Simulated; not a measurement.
**NiI2: which magnetic order is lowest**

A self-consistent run ends on one state, which hangs on the start. Several orders of NiI2 are therefore started and their energies compared.

Program: an electronic-structure code. Level of theory: PBEsol with U = 6 eV on Ni d; plane-wave spin-polarised DFT, collinear, default PAW files, self-consistent single point. Results are calculated unless marked as measured.

### 1. The starting structure

It takes space group R-3m (No. 166, trigonal). Conventional cell: a = 3.928 Å, b = 3.928 Å, c = 19.808 Å, α = 90.00°, β = 90.00°, γ = 120.00°. Nearest to Ni lie 6 I at 2.69 Å. I has 3 Ni at 2.69 Å nearest. Farther neighbours and most contacts between anions are not listed.

Coordinates:

```cif
data_structure
_symmetry_space_group_name_H-M 'R-3m:H'
_symmetry_Int_Tables_number 166
_cell_length_a 3.9280
_cell_length_b 3.9280
_cell_length_c 19.8085
_cell_angle_alpha 90.000
_cell_angle_beta 90.000
_cell_angle_gamma 120.000
_cell_volume 264.68
loop_
_atom_site_label
_atom_site_type_symbol
_atom_site_symmetry_multiplicity
_atom_site_Wyckoff_symbol
_atom_site_fract_x
_atom_site_fract_y
_atom_site_fract_z
_atom_site_occupancy
Ni1 Ni 3 a 0.00000 0.00000 0.00000 1
I1 I 6 c 0.33333 0.66667 0.92713 1
```

### 2. Order 1, typed as ferro +

The first start has every moment pointing the same way.

File input.yaml:

```yaml
crystal:
  lattice:
    - [1.964, 1.133916, 6.602833]
    - [-1.964, 1.133916, 6.602833]
    - [0.0, -2.267832, 6.602833]
  atoms:
    - { symbol: Ni, position: [0.0, 0.0, 0.0], spin: 2.0 }
    - { symbol: I, position: [0.26046155, 0.26046155, 0.26046155] }
    - { symbol: I, position: [0.73953845, 0.73953845, 0.73953845] }
magnetization:
  spin_polarized: true
kpoints:
  mp_grid: { grid: [8, 8, 8] }
hamiltonian:
  xc: pbesol
  hubbard: { sites: [{ species: Ni, l: d, u_eff: 6.0 }] }
scf:
  occupations: { method: fermi_dirac, width: 0.05 }
checkpoint:
  write: ground.run
  compress: false
  write_wavefunctions: false
  write_every: 100000
```

The run is started by

```bash
$ dft run input.yaml --threads 4 --pin off --max-ram 8192MiB --backend cpu --events-out ev --progress --plain --runs-dir out
```

Numbers of over 12 decimals in the logs are rounded to 6 here.

What it wrote:

```text
basis.fft_grid_basis auto: the FFT boxes are laid along the combinations [[1, 0, -1], [0, 1, -1], [0, 0, 1]] of the cell's own vectors, 3.928, 3.928 and 6.981 Å long. The dense box has 27×27×48 points. Along the cell's own vectors, as sized, it would have 48×48×48, 3.16 times as many. Of the 12 symmetry operations that the crystal satisfies within crystal.symmetry.tolerance (time reversal apart; of a slab, those that [...]
Ni: projections on atomic orbitals take those of the free atom [Ne] 3s2 3p6 3d8 4s2, of charge +0.00 (hamiltonian.pseudopotentials.projection_atoms); the dataset's partial waves leave at most 1.6e-6 of an orbital's norm unspanned inside its sphere
I: projections on atomic orbitals take those of the free atom [Kr] 4d10 5s2 5p5, of charge +0.00 (hamiltonian.pseudopotentials.projection_atoms); the dataset's partial waves leave at most 9.4e-6 of an orbital's norm unspanned inside its sphere
Engine: dft, x86_64-unknown-linux-gnu
Pseudopotentials: kind: paw
Pseudopotential: Ni, paw, valence charge 18, recommended cutoff 420 eV (normal), Ni.paw
Pseudopotential: I, paw, valence charge 17, recommended cutoff 420 eV (normal), I.paw
Functional definition: PBEsol
  exchange = pbesol_x
  correlation = pbesol_c
Crystal: 3 atoms, lattice volume = 88.227 Å³
Basis set: ecut = 420 eV, 1739 PW (Γ), FFT grids on a1−a3, a2−a3, a3
Bands: 33, of which v1, the nominal top of the filled ones, is band 26 counted from 1 (25 counted from 0)
Symmetry: 12 space group operations
Space group: R-3m (ITA 166), of the structure as read, at distance tolerance 4.5e-5 Å
Magnetic group: BNS 166.97 (UNI 1327), of the structure as read, at distance tolerance 4.5e-5 Å
k-points: 65 of 512
Non-local potential: Ni, projectors of the file, l = 0: 3, l = 1: 2, l = 2: 3, l = 3: 1
Non-local potential: I, projectors of the file, l = 0: 2, l = 1: 2, l = 2: 2, l = 3: 2
PAW form: soft (Blöchl's): semilocal exchange-correlation on the pseudo side does not see the compensation charge
PAW frozen core: Ni, regenerated for the run's functional, and the local potential with it (the file was generated under x = pbe(κ = 0.804, μ = 0.219515), c = pbe(β = 0.066725))
PAW frozen core: I, regenerated for the run's functional, and the local potential with it (the file was generated under x = pbe(κ = 0.804, μ = 0.219515), c = pbe(β = 0.066725))
PAW one-centre angular grid: Ni, 590 points (default); XC on 64 Gauss nodes
PAW one-centre angular grid: I, 590 points (default); XC on 64 Gauss nodes
Initial density: superposition of atomic densities (chi_scale 0.1, normalization cell, long waves kept (reshape's long-wave potential 0.09 eV rms))
Starting moments: Σ|m| = 2 μB on 1 of 3 sites
Initial wavefunctions: pseudopotential atomic-orbital guess
Functional: x = pbesol(κ = 0.804, μ = 0.123457), c = pbesol(β = 0.046)
SCF iter   1: F=—  HF=-20673.467056 eV  |F-HF|=—  |Δ(HF+E_count)|=         —  Δρ=1.96e-1 (↑2.46e-2 ↓1.96e-1)  dr2=4.41e1  dr2_m=6.47e0  M=0.384 μB ∫|m|=0.415 μB  β_m=0.30  ethr=3.10e-3  ⟨swp⟩=8.0  Hψ=19736  notcnv=0  defer=13
preconditioner: auto → Kerker (q_TF=auto, 2.498 Å⁻¹)  [metal: Δε(μ)=0.003 eV  Ē_g=11.984 eV  σ=0.050 eV  W_gap=0.01  n_scr=28 (ndim 8)  ℏωp=19.4 eV  f_vac=0.138  D(μ)=4.12/eV (n_scr^D=36)]
spin=Collinear: Kerker preconditioning applied to the charge; magnetization (m = ρ↑ − ρ↓) channel mixes plain (no charge-response kernel on spin).
SCF iter   2: F=—  HF=-20668.367454 eV  |F-HF|=—  |Δ(HF+E_count)|=    5.10e0  Δρ=4.72e-2 (↑3.44e-2 ↓4.72e-2)  dr2=5.33e0  dr2_m=9.68e-1  M=1.295 μB ∫|m|=1.339 μB  β_m=0.30  ethr=3.10e-3  ⟨swp⟩=3.3  Hψ=11182  notcnv=0  defer=188
SCF iter   3: F=—  HF=-20667.726403 eV  |F-HF|=—  |Δ(HF+E_count)|=   6.41e-1  Δρ=2.84e-2 (↑2.03e-2 ↓2.84e-2)  dr2=2.55e0  dr2_m=3.01e-1  M=1.510 μB ∫|m|=1.551 μB  β_m=0.30  ethr=3.10e-3  ⟨swp⟩=2.9  Hψ=7118  notcnv=0  defer=185
SCF iter   4: F=—  HF=-20667.443389 eV  |F-HF|=—  |Δ(HF+E_count)|=   2.83e-1  Δρ=3.65e-2 (↑1.01e-2 ↓3.65e-2)  dr2=1.09e0  dr2_m=2.78e-1  M=1.986 μB ∫|m|=2.018 μB  β_m=1.00  ethr=3.10e-3  ⟨swp⟩=3.2  Hψ=9347  notcnv=0  defer=180
SCF iter   5: F=—  HF=-20667.656412 eV  |F-HF|=—  |Δ(HF+E_count)|=   2.13e-1  Δρ=7.75e-3 (↑7.75e-3 ↓5.23e-3)  dr2=1.55e-1  dr2_m=4.68e-3  M=1.996 μB ∫|m|=2.050 μB  β_m=0.30  ethr=2.09e-3  ⟨swp⟩=2.5  Hψ=6085  notcnv=0  defer=179
SCF iter   6: F=—  HF=-20667.863501 eV  |F-HF|=—  |Δ(HF+E_count)|=   2.07e-1  Δρ=2.23e-2 (↑8.18e-3 ↓2.23e-2)  dr2=7.44e-1  dr2_m=4.24e-2  M=1.980 μB ∫|m|=2.034 μB  β_m=0.30  ethr=2.97e-4  ⟨swp⟩=3.4  Hψ=7652  notcnv=0  defer=178
SCF iter   7: F=—  HF=-20667.884285 eV  |F-HF|=—  |Δ(HF+E_count)|=   2.08e-2  Δρ=7.27e-3 (↑7.27e-3 ↓2.13e-3)  dr2=1.63e-2  dr2_m=1.27e-2  M=1.999 μB ∫|m|=2.056 μB  β_m=1.00  ethr=2.97e-4  ⟨swp⟩=3.1  Hψ=6811  notcnv=0  defer=181
SCF iter   8: F=—  HF=-20668.006626 eV  |F-HF|=—  |Δ(HF+E_count)|=   1.22e-1  Δρ=8.22e-3 (↑5.64e-3 ↓8.22e-3)  dr2=1.50e-1  dr2_m=1.41e-3  M=1.999 μB ∫|m|=2.055 μB  β_m=0.30  ethr=3.14e-5  ⟨swp⟩=2.4  Hψ=8532  notcnv=0  defer=182
SCF iter   9: F=—  HF=-20668.050455 eV  |F-HF|=—  |Δ(HF+E_count)|=   4.38e-2  Δρ=3.89e-3 (↑3.89e-3 ↓2.01e-3)  dr2=5.14e-3  dr2_m=6.27e-3  M=2.000 μB ∫|m|=2.056 μB  β_m=1.00  ethr=3.14e-5  ⟨swp⟩=2.7  Hψ=9039  notcnv=0  defer=181
SCF iter  10: F=—  HF=-20668.091606 eV  |F-HF|=—  |Δ(HF+E_count)|=   4.12e-2  Δρ=7.66e-3 (↑5.74e-4 ↓7.66e-3)  dr2=4.76e-2  dr2_m=1.22e-2  M=2.000 μB ∫|m|=2.055 μB  β_m=1.00  ethr=9.89e-6  ⟨swp⟩=1.9  Hψ=4797  notcnv=0  defer=181
[...]
Mixer restart at iter 16: flushing history
spin-set hold released at iteration 16 (site moments' squared step at or under half its running peak, from the soft ceiling on): the magnetisation degrees of freedom join the quasi-Newton model from the next iteration; the mixer history was flushed
SCF iter  17: F=—  HF=-20668.188372 eV  |F-HF|=—  |Δ(HF+E_count)|=   6.39e-3  Δρ=1.93e-3 (↑6.38e-4 ↓1.93e-3)  dr2=8.60e-3  dr2_m=6.17e-4  M=2.000 μB ∫|m|=2.048 μB  β_m=0.52  ethr=6.34e-6  ⟨swp⟩=2.0  Hψ=8124  notcnv=0  defer=179
SCF iter  18: F=—  HF=-20668.198261 eV  |F-HF|=—  |Δ(HF+E_count)|=   9.89e-3  Δρ=4.24e-3 (↑4.96e-4 ↓4.24e-3)  dr2=2.33e-2  dr2_m=2.87e-3  M=2.000 μB ∫|m|=2.049 μB  β_m=0.48  ethr=6.34e-6  ⟨swp⟩=2.0  Hψ=7742  notcnv=0  defer=179
SCF iter  19: F=—  HF=-20668.196187 eV  |F-HF|=—  |Δ(HF+E_count)|=   2.07e-3  Δρ=8.06e-4 (↑7.98e-4 ↓8.06e-4)  dr2=1.90e-3  dr2_m=3.73e-4  M=2.000 μB ∫|m|=2.049 μB  β_m=0.68  ethr=6.34e-6  ⟨swp⟩=2.1  Hψ=8912  notcnv=0  defer=178
SCF iter  20: F=—  HF=-20668.196533 eV  |F-HF|=—  |Δ(HF+E_count)|=   3.46e-4  Δρ=4.49e-4 (↑1.42e-4 ↓4.49e-4)  dr2=2.36e-4  dr2_m=4.23e-5  M=2.000 μB ∫|m|=2.048 μB  β_m=0.84  ethr=3.65e-6  ⟨swp⟩=2.0  Hψ=6662  notcnv=0  defer=178
SCF iter  21: F=—  HF=-20668.196542 eV  |F-HF|=—  |Δ(HF+E_count)|=   9.09e-6  Δρ=8.99e-5 (↑4.76e-5 ↓8.99e-5)  dr2=6.67e-5  dr2_m=1.61e-6  M=2.000 μB ∫|m|=2.048 μB  β_m=0.92  ethr=4.53e-7  ⟨swp⟩=2.0  Hψ=5168  notcnv=0  defer=178
SCF iter  22: F=—  HF=-20668.196540 eV  |F-HF|=—  |Δ(HF+E_count)|=   2.24e-6  Δρ=1.59e-4 (↑5.01e-5 ↓1.59e-4)  dr2=4.78e-5  dr2_m=2.85e-6  M=2.000 μB ∫|m|=2.048 μB  β_m=0.96  ethr=1.28e-7  ⟨swp⟩=1.5  Hψ=4309  notcnv=0  defer=178
SCF iter  23: F=—  HF=-20668.196538 eV  |F-HF|=—  |Δ(HF+E_count)|=   1.56e-6  Δρ=4.26e-5 (↑8.78e-6 ↓4.26e-5)  dr2=1.97e-6  dr2_m=3.64e-7  M=2.000 μB ∫|m|=2.048 μB  β_m=0.98  ethr=9.19e-8  ⟨swp⟩=2.0  Hψ=5335  notcnv=0  defer=178
SCF iter  24: F=—  HF=-20668.196539 eV  |F-HF|=—  |Δ(HF+E_count)|=   7.31e-7  Δρ=1.47e-5 (↑6.19e-6 ↓1.47e-5)  dr2=3.91e-7  dr2_m=1.84e-8  M=2.000 μB ∫|m|=2.048 μB  β_m=0.99  ethr=3.78e-9  ⟨swp⟩=2.0  Hψ=5040  notcnv=0  defer=178
SCF iter  25: F=-20668.196539 eV  HF=-20668.196539 eV  |F-HF|=3.65e-9  |Δ(HF+E_count)|=   2.22e-7  Δρ=4.30e-6 (↑1.37e-6 ↓4.30e-6)  dr2=2.76e-8  dr2_m=2.73e-9  M=2.000 μB ∫|m|=2.048 μB  ethr=1.92e-10  ⟨swp⟩=1.9  Hψ=10440  notcnv=0
SCF 1 converged in 25 iterations: F = -20668.196539 eV  dr2 = 2.76e-8
  greatest PAW one-centre occupation: 1.002 electrons in one spin orbital (limit 2), on the Ni atom at site 0 (counted from 0), in its partial waves of l = 1
SCF converged after 25 iterations
Magnetization: 2.0000 μB (27.0000 up, 25.0000 down)
Absolute magnetization: 2.0479 μB (∫|ρ↑−ρ↓|, with the PAW one-centre terms)
Spin contamination: 0.0039 ħ² per cell (⟨S²⟩ above its minimum at these occupations)
Per-site moments (μB) at R_I (Å): [(1.428805, 1.108904), (0.168794, 1.108904), (0.168794, 1.108904)]
Free energy (F): -20668.196539 eV
Harris-Foulkes:  -20668.196539 eV  (|F-HF|=3.65e-9)
Internal energy: -20668.196538 eV  (E = F + TS)
E sigma→0 (E₀):  -20668.196539 eV
Entropy (-TS):   -0.000001 eV (-0.000 meV/atom)
Fermi energy:    8.179782 eV
--- Per-component energies (eV) ---
  E_band       = -1200.258554
  E_kinetic    = 658.236270
  E_local      = -9852.016080  (includes V_loc(G=0)·N_el)
  E_nonlocal   = 466.030436
  E_hartree    = 4638.637904
  E_xc         = -336.832770
  E_vxc        = -363.570399  (∫ρ·V_xc dr)
  E_hubbard    = 1.419803  (on-site DFT+U / exact-exchange correction)
  E_vhub       = -22.845227  (the Hubbard potential's part of the band-sum identity)
  E_paw        = -11071.963253  (= ΣΔE_a)
  E_vpaw       = -1363.377975  (= ΣTr[D̂ρ^β])
  E_aug_tail   = 0.000547  (compensation charges beyond the density's cutoff)
  E_ewald      = -5172.730968
  E_core_change = 1.021573  (= ΣΔE_core)
  E_smearing   = -0.000001  (= −TS)
  E_closure    = -0.000000  (closes the sum)
  Σ components = -20668.196539   (vs F -20668.196539, Δ=0.00e0)
Occupation matrices written to <dir>
```

It took 6.7 s on 4 threads of Intel Xeon 6975P-C (Granite Rapids), shared host; peak memory 0.67 GiB.

In the SCF lines HF is the Harris–Foulkes energy and dr2 the Hartree energy of the density residual, in eV; the loop may stop once dr2 is under the threshold and the program's other checks hold. Hψ counts applications of the Hamiltonian.

Site moment by atom:

```csv
atom,site moment (μB)
Ni1,1.43
I2,0.17
I3,0.17
```

The run ends ferromagnetic, with moments up to 1.43 μB.

### 3. Start 2: antiferro q=(0,0,1/2) +−

Wavevectors q are in fractions of the reciprocal vectors of the first cell as typed.

Opposed moments come next; the k mesh has the same density, so that energies compare.

To compare like with like, the orbital state of the lowest run so far is carried over.

The cell is doubled to 6 atoms to hold this order.

File input.yaml:

```yaml
crystal:
  lattice:
    - [1.964, 1.133916, 6.602833]
    - [-1.964, 1.133916, 6.602833]
    - [0.0, -4.535664, 13.205666]
  atoms:
    - { symbol: Ni, position: [0.0, 0.0, 0.0], spin: 2.0 }
    - { symbol: Ni, position: [0.0, 0.0, 0.5], spin: -2.0 }
    - { symbol: I, position: [0.26046155, 0.26046155, 0.130230775] }
    - { symbol: I, position: [0.26046155, 0.26046155, 0.630230775] }
    - { symbol: I, position: [0.73953845, 0.73953845, 0.369769225] }
    - { symbol: I, position: [0.73953845, 0.73953845, 0.869769225] }
magnetization:
  spin_polarized: true
kpoints:
  mp_grid: { grid: [8, 8, 4] }
hamiltonian:
  xc: pbesol
  hubbard:
    occupation_matrices:
      a0_more:
        matrix:
          - [0.9956, 0.0, 0.0, 0.0, 0.0]
          - [0.0, 0.9965, 0.0, 0.0, -0.0008]
          - [0.0, 0.0, 0.9965, -0.0008, 0.0]
          - [0.0, 0.0, -0.0008, 0.995, 0.0]
          - [0.0, -0.0008, 0.0, 0.0, 0.995]
      a0_less:
        matrix:
          - [0.9914, 0.0, 0.0, 0.0, 0.0]
          - [0.0, 0.5379, 0.0, 0.0, 0.3243]
          - [0.0, 0.0, 0.5379, 0.3243, 0.0]
          - [0.0, 0.0, 0.3243, 0.7579, 0.0]
          - [0.0, 0.3243, 0.0, 0.0, 0.7579]
    sites:
      - { site: 0, l: d, u_eff: 6.0, starting_ns: [{ spin: up, occupation_matrix: a0_more }, { spin: down, occupation_matrix: a0_less }] }
      - { site: 1, l: d, u_eff: 6.0, starting_ns: [{ spin: up, occupation_matrix: a0_less }, { spin: down, occupation_matrix: a0_more }] }
scf:
  occupations: { method: fermi_dirac, width: 0.05 }
  lower_state_search: "off"
checkpoint:
  write: ground.run
  compress: false
  write_wavefunctions: false
  write_every: 100000
output:
  write_density: true
  write_potential: true
  elf: true
  volumetric_format: npy
```

What it wrote:

```text
[...]
Crystal: 6 atoms, lattice volume = 176.455 Å³
Basis set: ecut = 420 eV, 3447 PW (Γ)
Bands: 65, of which v1, the nominal top of the filled ones, is band 52 counted from 1 (51 counted from 0)
Symmetry: 4 space group operations
[...]
k-points: 78 of 256
[...]
Starting moments: Σ|m| = 4 μB on 2 of 6 sites
Starting magnetic order: antiferromagnet; a translation exchanges its spin sublattices: spin-degenerate at every k-point
[...]
SCF iter   1: F=—  HF=-41346.224928 eV  |F-HF|=—  |Δ(HF+E_count)|=         —  Δρ=1.33e-1 (↑1.33e-1 ↓1.33e-1)  dr2=8.23e1  dr2_m=1.17e1  M=0.000 μB ∫|m|=0.970 μB  β_m=0.30  ethr=3.10e-3  ⟨swp⟩=7.2  Hψ=20747  notcnv=0  defer=80
[...]
SCF iter   2: F=—  HF=-41337.770452 eV  |F-HF|=—  |Δ(HF+E_count)|=    8.45e0  Δρ=3.95e-2 (↑3.95e-2 ↓3.95e-2)  dr2=4.17e0  dr2_m=5.03e-1  M=0.000 μB ∫|m|=3.419 μB  β_m=1.00  ethr=3.10e-3  ⟨swp⟩=3.9  Hψ=13013  notcnv=0  defer=360
[...]
spin=Collinear: Resta preconditioning applied to the charge; magnetization (m = ρ↑ − ρ↓) channel mixes plain (no charge-response kernel on spin).
SCF iter   3: F=—  HF=-41336.416460 eV  |F-HF|=—  |Δ(HF+E_count)|=    1.35e0  Δρ=1.54e-2 (↑1.54e-2 ↓1.54e-2)  dr2=2.05e0  dr2_m=4.88e-2  M=0.000 μB ∫|m|=3.388 μB  β_m=0.30  ethr=3.10e-3  ⟨swp⟩=2.9  Hψ=10589  notcnv=0  defer=359
[...]
SCF iter   7: F=—  HF=-41336.318636 eV  |F-HF|=—  |Δ(HF+E_count)|=   4.56e-2  Δρ=2.43e-3 (↑2.43e-3 ↓2.43e-3)  dr2=8.54e-3  dr2_m=6.00e-3  M=0.000 μB ∫|m|=3.581 μB  β_m=0.30  ethr=5.07e-5  ⟨swp⟩=2.0  Hψ=6898  notcnv=0  defer=373
[...]
spin-set hold released at iteration 7 (site moments contracting): the magnetisation degrees of freedom join the quasi-Newton model from the next iteration; the mixer history was flushed
SCF iter   8: F=—  HF=-41336.344237 eV  |F-HF|=—  |Δ(HF+E_count)|=   2.56e-2  Δρ=7.40e-4 (↑7.40e-4 ↓7.40e-4)  dr2=2.06e-3  dr2_m=4.88e-4  M=0.000 μB ∫|m|=3.599 μB  β_m=0.47  ethr=8.22e-6  ⟨swp⟩=2.0  Hψ=10089  notcnv=0  defer=373
[...]
SCF iter  15: F=-41336.373379 eV  HF=-41336.373379 eV  |F-HF|=6.27e-8  |Δ(HF+E_count)|=   1.89e-7  Δρ=4.54e-6 (↑4.54e-6 ↓4.54e-6)  dr2=6.84e-8  dr2_m=7.48e-9  M=0.000 μB ∫|m|=3.613 μB  ethr=9.62e-11  ⟨swp⟩=11.1  Hψ=23733  notcnv=0
SCF 1 converged in 15 iterations: F = -41336.373379 eV  dr2 = 6.84e-8
[...]
SCF converged after 15 iterations
Magnetization: 0.0000 μB (52.0000 up, 52.0000 down)
Absolute magnetization: 3.6068 μB (∫|ρ↑−ρ↓|, with the PAW one-centre terms)
[...]
Per-site moments (μB) at R_I (Å): [(1.432507, 1.108904), (-1.432507, 1.108904), (0.055682, 1.108904), (-0.055682, 1.108904), (-0.055682, 1.108904), (0.055682, 1.108904)]
Free energy (F): -41336.373379 eV
[...]
Internal energy: -41336.373378 eV  (E = F + TS)
E sigma→0 (E₀):  -41336.373379 eV
Entropy (-TS):   -0.000001 eV (-0.000 meV/atom)
Fermi energy:    8.203377 eV
[...]
--- Specified on-site occupations, and those of the state reported ---
  electrons in the specified blocks: 17.1232 specified, 17.1156 found
  site 1 (l=d) ↑: largest change of an orbital's occupation 0.0053; electrons 3.5830 specified, 3.5807 found; spectral distance 0.0052
  site 0 (l=d) ↓: largest change of an orbital's occupation 0.0053; electrons 3.5830 specified, 3.5807 found; spectral distance 0.0052
[...]
--- Band table (eV; the first three rows and the last of 156) ---
  k-point 0 ↑: bands = [... 48 lower, 7.2100, 7.2140, 7.3916, 7.3950, 9.2584, 9.3246, 11.1011, 11.6479, ... 9 higher]
  k-point 1 ↑: bands = [... 48 lower, 6.9013, 6.9106, 7.3781, 7.4566, 9.0367, 9.3102, 11.2835, 12.3620, ... 9 higher]
  k-point 2 ↑: bands = [... 48 lower, 6.4665, 6.8988, 7.2751, 7.4657, 8.9246, 9.2977, 11.8048, 11.8895, ... 9 higher]
  k-point 77 ↓: bands = [... 48 lower, 6.4142, 6.4851, 6.7426, 7.6262, 8.8896, 9.4111, 11.6265, 11.7221, ... 9 higher]
Occupation matrices written to <dir>
```

Wall time 14 s (4 threads); peak memory 1.6 GiB.

Site moment by atom:

```csv
atom,site moment (μB)
Ni1,1.43
Ni2,-1.43
I3,0.06
I4,-0.06
I5,-0.06
I6,0.06
```

The run ends antiferromagnetic, with moments up to 1.43 μB, 3.28 meV an atom above the first run in free energy.

### 4. Energies of the orders

Lowest of the starts tried; no proof of the ground state. Ranking, by row:

```csv
typed order,final state,order kept,energy over the lowest (meV an atom),energy (meV a magnetic atom),largest moment (μB),net moment (μB a cell),atoms
ferro +,ferromagnetic,yes,0,0,1.429,2,3
"antiferro q=(0,0,1/2) +-",antiferromagnetic,yes,3.283,9.85,1.433,0,6
```

### 5. Outcome

```yaml
lowest_state_found: ferromagnetic (typed ferro +)
largest_site_moment_in_that_state: 1.43 μB
net_moment_a_cell_in_that_state: 2 μB
next_state: antiferromagnetic, 9.85 meV a magnetic atom higher
```

What this shows: Of the runs that finished, the ferromagnetic state from the start «ferro +» lies lowest, with moments up to 1.43 μB, 9.8 meV a magnetic atom below the next, an antiferromagnetic state. The moments on Ni change by no more than 1 % between the orders, so they keep their size. A coupling run on the lowest state with moments reads a negative rotation (-14 meV a cell at q = (0.40, -0.50, -0.40) of its cell, a point of a coarse mesh), so another order, collinear or not, may lie lower; for orders in the ranking the self-consistent energies outweigh this reading.

**Limits.** Only 2 distinct end states were reached, which is no proof of the ground state: further patterns and wavevectors are not in the ranking. The cell is a database entry; whether it is the phase that this substance takes at low temperature was not checked, so the results belong to this structure alone.

[Logs and program files are shortened in this print: banners, set-up blocks, solver, clock and traceback lines can be left out without a mark of their own.]

[Logs are printed without paths, hosts, clocks, repeated set-up lines and the standing remarks that a program may print on its own settings, such as how far it seeks lower states.]

[Hosts, paths, dates, database ids (printed as entryN), source tags and the programs' standing remarks are cut or masked in the printed files.]

[Where a cell is said to come from a database of computed structures, the database is the Materials Project.]
